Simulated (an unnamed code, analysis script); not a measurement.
# Néel and Curie–Weiss temperatures of tetragonal MnPd from exchange couplings in mean-field theory

## Problem

Ordered manganese alloys of the MnPd kind serve as antiferromagnetic layers that pin the magnetisation of a neighbouring ferromagnet. The pinning can't survive above the Néel temperature, so an estimate of that temperature from computed couplings is useful in choosing an alloy.

MnPd with space group P4/mmm has the L1₀ structure: square planes of Mn alternate with planes of Pd along the tetragonal axis. Its magnetic energy is modelled by unit vectors $\mathbf e_i$ on the Mn sites,

$$E=-\sum_{i\neq j}J_{ij}\,\mathbf e_i\cdot\mathbf e_j ,$$

where each pair is counted twice and positive $J$ favours parallel moments. The couplings were computed in the local density approximation (LDA) by fitting the energies of spin spirals. Shells 1 and 3 lie within a Mn plane; shell 2 joins neighbouring Mn planes.

| quantity | symbol | value | unit | origin |
| --- | --- | --- | --- | --- |

Constants: $k_B$ = 8.6173×10⁻⁵ eV/K.

Mn–Mn couplings, E = −Σ over ordered pairs i ≠ j of J_ij e_i·e_j (unit vectors, each pair counted twice, J > 0 parallel); σ is the sum of cos(angle between the two moments) over the shell in the ordered pattern (computed: unnamed code, LDA, couplings fitted to energies of spin spirals):

| shell | distance (Å) | neighbours z | J (meV) | σ |
| --- | --- | --- | --- | --- |
| 1 | 2.877 | 4 | −33.88 | −4 |
| 2 | 3.585 | 2 | 3.274 | 2 |
| 3 | 4.069 | 4 | 1.523 | 4 |

1. Show that the pattern described by $\sigma$ is the one these couplings favour.
2. Derive the mean-field ordering temperature and evaluate it.
3. Derive the Curie–Weiss temperature, evaluate it, and compare its size with the ordering temperature.
4. Find how far mean-field theory overshoots, and why.

## The favoured pattern

For a magnetic wave with phase advances $\alpha,\beta$ along the two edges of the square Mn net and $\gamma$ along the tetragonal axis, the sum of couplings weighted by the cosines of the angles is

$$J(\mathbf q)=2J_1(\cos\alpha+\cos\beta)+2J_2\cos\gamma+4J_3\cos\alpha\cos\beta .$$

Since $J_1<0$ while $J_2$ and $J_3$ are positive, all three terms reach their maxima together at $\alpha=\beta=\pi$, $\gamma=0$. This is the wave vector $\mathbf Q=(1/2,1/2,0)$: a chequerboard in each plane, repeated unchanged from plane to plane. None of these three couplings is frustrated.

That is a result for a model of three shells, and the fit behind it is rough. Its typical misfit to the spiral energies is larger than the share of $J(\mathbf Q)$ that either $J_2$ or $J_3$ supplies, and it understates the energy that the chequerboard gains over parallel moments. The spirals along the tetragonal axis don't follow the single cosine of $J_2$. They point to a further coupling, between Mn planes two apart, that favours antiparallel moments and so competes with $J_2$. No spiral was computed that keeps the chequerboard and turns it from plane to plane. The chequerboard within a plane is well supported, since it has the lowest energy of the spirals computed; its unchanged repetition along the axis is only what the model gives.

With $\sigma_n$ the sum of cosines over shell $n$,

$$J(\mathbf Q)=\sum_n\sigma_nJ_n=(-4)(-33.88)+2(3.274)+4(1.523)=148.2\ \text{meV}.$$

## The molecular field and the Néel temperature

The terms of $E$ that contain spin $i$ are $-2\,\mathbf e_i\cdot\sum_jJ_{ij}\mathbf e_j$. The mean-field approximation replaces each neighbour by its thermal mean, which removes the correlations between fluctuating neighbours. In the ordered pattern that mean has length $m$ and component $m\cos\theta_{ij}$ along the mean moment of site $i$. The field, in energy units, is therefore

$$h=2\sum_jJ_{ij}\,m\cos\theta_{ij}=2J(\mathbf Q)\,m .$$

A classical unit spin in this field has, with $x=h/k_BT$, the partition function

$$Z=2\pi\int_{-1}^{1}e^{xu}\,du=\frac{4\pi\sinh x}{x},$$

and its mean projection is

$$m=\frac{d\ln Z}{dx}=\coth x-\frac1x=L(x)=\frac{x}{3}-\frac{x^3}{45}+\dots$$

The self-consistency condition is $m=L\big(2J(\mathbf Q)m/k_BT\big)$. Because $L$ bends downwards for positive $x$, a solution with $m>0$ exists only if the right-hand side starts more steeply than the left, that is, if $2J(\mathbf Q)/3k_BT>1$. The limit is

$$k_BT_{MF}=\tfrac23J(\mathbf Q),$$

$$T_{MF}=\frac{2\times148.2\times10^{-3}\ \text{eV}}{3\times8.6173\times10^{-5}\ \text{eV/K}}=1147\ \text{K}.$$

For a quantum spin of length $S$ the initial slope is $\langle S_z^2\rangle/S^2=(S+1)/3S$ instead of $1/3$, if the computed energies are read as those of such spins. This would raise the estimate. The moment in this metal isn't a whole number per ion, so there is no definite $S$ to insert and the classical value is kept.

## The response to a uniform field

Let a uniform field add the energy $-b$ per spin along its direction. Above the ordering temperature all sites then acquire the same small $m$, and the neighbours contribute through $J(0)=\sum_nz_nJ_n$:

$$m=\frac{b+2J(0)m}{3k_BT}\quad\Rightarrow\quad m=\frac{b}{3k_B(T-\theta)},\qquad k_B\theta=\tfrac23J(0).$$

The numbers are

$$J(0)=4(-33.88)+2(3.274)+4(1.523)=-122.9\ \text{meV},$$

$$\theta=\frac{2\times(-122.9)\times10^{-3}\ \text{eV}}{3\times8.6173\times10^{-5}\ \text{eV/K}}=-950.8\ \text{K}.$$

Within mean-field theory the ratio is

$$f=\frac{|\theta|}{T_{MF}}=\frac{950.8}{1147}=0.829 .$$

It lies below one because the parallel couplings $J_2$ and $J_3$ strengthen the ordered pattern but offset part of the antiferromagnetic sum in $J(0)$. With $J_1$ alone the ratio would be exactly one, so the departure rests on two couplings whose shares are smaller than the typical misfit of the fit. For the alloy itself it is therefore uncertain.

For given couplings, the value of $\theta$ has a firmer footing than $T_{MF}$. The exact susceptibility of the classical model is proportional to $(1/T)\sum_j\langle\mathbf e_i\cdot\mathbf e_j\rangle$, where the term $j=i$ gives 1. To first order in $1/T$ every other term is

$$\langle\mathbf e_i\cdot\mathbf e_j\rangle=\frac{2J_{ij}}{k_BT}\,\big\langle(\mathbf e_i\cdot\mathbf e_j)^2\big\rangle_0=\frac{2J_{ij}}{3k_BT},$$

with the average taken over free directions. The sum is $1+\theta/T$, which is also the start of the expansion of $T/(T-\theta)$. The neglected correlations therefore spoil the ordering temperature, but not the leading high-temperature meaning of $\theta$.

## The size of the overshoot

| quantity | estimate | reference | unit | estimate less reference |
| --- | --- | --- | --- | --- |
| Néel temperature, classical spins | 1147 | 681 (a) | K | +466 (+68 %) |
| Néel temperature, classical mean field | 1147 | 780 (b) | K | +367 (+47 %) |

(a) Full calculation: classical heat-bath Monte Carlo of the same Heisenberg model, 512 unit spins with periodic boundaries, peak of the heat capacity.

(b) Measured: "Crystal and magnetic structure of antiferromagnetic Mn$_{2}$PtPd" (2020, arXiv:2003.11569); reported in earlier literature; literature value quoted for comparison; sample details not given.

The Monte Carlo calculation uses the same couplings, so its difference from the estimate measures the statistical approximation alone: mean-field theory overshoots by 68 %. The finite box can shift the heat-capacity peak by a few per cent, which doesn't alter this finding.

The main cause can be argued from the couplings. About nine tenths of $J(\mathbf Q)$ comes from four neighbours in the same plane, while $J_2$, the only link between planes in this model, is about a tenth of $|J_1|$ in size. If $J_2$ were removed, $T_{MF}$ would fall by only about 4 %. The true ordering temperature would fall to zero, because an isolated plane of isotropic spins with short-ranged couplings has no long-range order at any finite temperature (the Mermin–Wagner theorem). Mean-field theory counts the strength of the couplings and is blind to their layered arrangement. For comparison, its overshoot for a simple cubic lattice with six equal neighbours is only roughly 40 %.

With the Monte Carlo ordering temperature, $|\theta|/T_N$ becomes $950.8/681\approx1.4$. A ratio above one is often read as a sign of competing couplings; in this model, which has no frustration, it comes from fluctuations alone. Whether competing couplings add to it in MnPd itself is left open by the three shells.

The measured 780 K is an earlier literature value quoted in a 2020 paper on Mn₂PtPd (arXiv:2003.11569), without sample details. The mean-field excess over it, 47 %, is smaller only because the Monte Carlo result itself lies 99 K below the measurement, which offsets part of the statistical error. That remaining gap is about 13 % of the measured value. The rough fit with its missing shells, the errors of the LDA itself, the change of moment size with temperature, the classical treatment of the spins and the finite box can all enter it. The first of these needn't be a minor one, but a comparison of two temperatures can't separate them.

## Where the formulas hold

The formula for $T_{MF}$ is a good approximation when many neighbours share the molecular field and link the lattice about equally in all directions. For the three-shell model of MnPd it gives an upper estimate, and it worsens as the coupling between planes weakens. Fluctuations within the planes then decide the ordering temperature, and even a small magnetic anisotropy, absent from this model, begins to matter. The same caution applies to films only a few Mn planes thick. How strongly neighbouring chequerboard planes are linked in the real alloy isn't settled by the spirals computed here, so the overshoot of 68 % belongs to the model.

The Curie–Weiss law with this $\theta$ holds at temperatures several times $|\theta|$, where the real alloy is molten. Nearer to the Néel temperature, short-range antiferromagnetic order bends the inverse susceptibility away from the straight line, so a line fitted there need not give this intercept. The solid also changes to a cubic phase on heating, and that phase has couplings of its own.

Far below the Néel temperature, quantum spin waves replace the classical spin statistics. Away from equal composition, excess Mn on Pd sites introduces close Mn–Mn pairs that the three shells don't describe, and the couplings must be computed afresh.

Wall times in the study that this comes from, which may hold more runs than are used here (unnamed code, SCF, from a saved state, LDA, spin spiral, MnPd, 2 atoms, k-mesh 12×12×12, cutoff 420 eV): 11 runs, 48 s to 4.3 min each, on 1 thread of Arm Neoverse V2, shared host.

Each time is that of one step. Some steps read the files of earlier runs, which need not all be listed here.

[Starting structures of one or more of these runs were taken from the Crystallography Open Database.]
